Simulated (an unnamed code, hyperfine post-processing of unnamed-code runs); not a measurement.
# MnCO3 (Rhodochrosite): isotropic lines and sites in a paramagnetic 13C spectrum

Calculated values: DFT, PBEsol+U, plane-wave PAW, default files (PAW set soft_2), collinear spin, scalar-relativistic (unnamed code), contact and point-dipole shifts scaled to 320 K with Θ = 0 K (a pure Curie law); spin-only moments, above the ordering temperature.

```
Mn O C
1.0
     2.38650    1.37785    5.21400
    -2.38650    1.37785    5.21400
     0.00000   -2.75569    5.21400
Mn O C
2 6 2
Direct
  0.50000 0.50000 0.50000
  0.00000 0.00000 0.00000
  0.02007 0.75000 0.47993
  0.75000 0.47993 0.02007
  0.47993 0.02007 0.75000
  0.97993 0.25000 0.52007
  0.25000 0.52007 0.97993
  0.52007 0.97993 0.25000
  0.75000 0.75000 0.75000
  0.25000 0.25000 0.25000
```

13C MAS at 4.7 T (50.3 MHz), 30 kHz, 320 K; contact and dipolar shift alone, no orbital or quadrupolar part; lines under 1.5 % of the strongest are left out. Lines of the NMR spectrum (strongest = 100):

| position (ppm) | intensity |
| --- | --- |
| 4313.2 | 5.6 |
| 4909.2 | 15 |
| 5505.3 | 100 |
| 6101.4 | 24 |
| 6697.5 | 1.6 |

Q: Find the isotropic shifts among the lines and assign them to the C sites.

Sidebands are spaced by 596 ppm (the spinning rate over the resonance of 50.3 MHz). An isotropic line need not be the tallest: it is the area-weighted centre of its own family of sidebands, and the one that stays put when the rate is changed. Isotropic shifts: 5505 ppm for atom 9 and the 1 atom equivalent to it (6 Mn through links of 120° (6)), reduced anisotropy -950 ppm.

Run time: 20 s on 4 threads of Arm Neoverse N1, shared host (unnamed code, SCF and fields at the nuclei, PBEsol+U, spin-polarised, MnCO3, 10 atoms, k-mesh 6×6×6, cutoff 420 eV).

[Logs are printed without paths, hosts, clocks, repeated set-up lines and the standing remarks that a program may print on its own settings, such as how far it seeks lower states.]

[Hosts, paths, dates, database ids (printed as entryN), source tags and the programs' standing remarks are cut or masked in the printed files.]
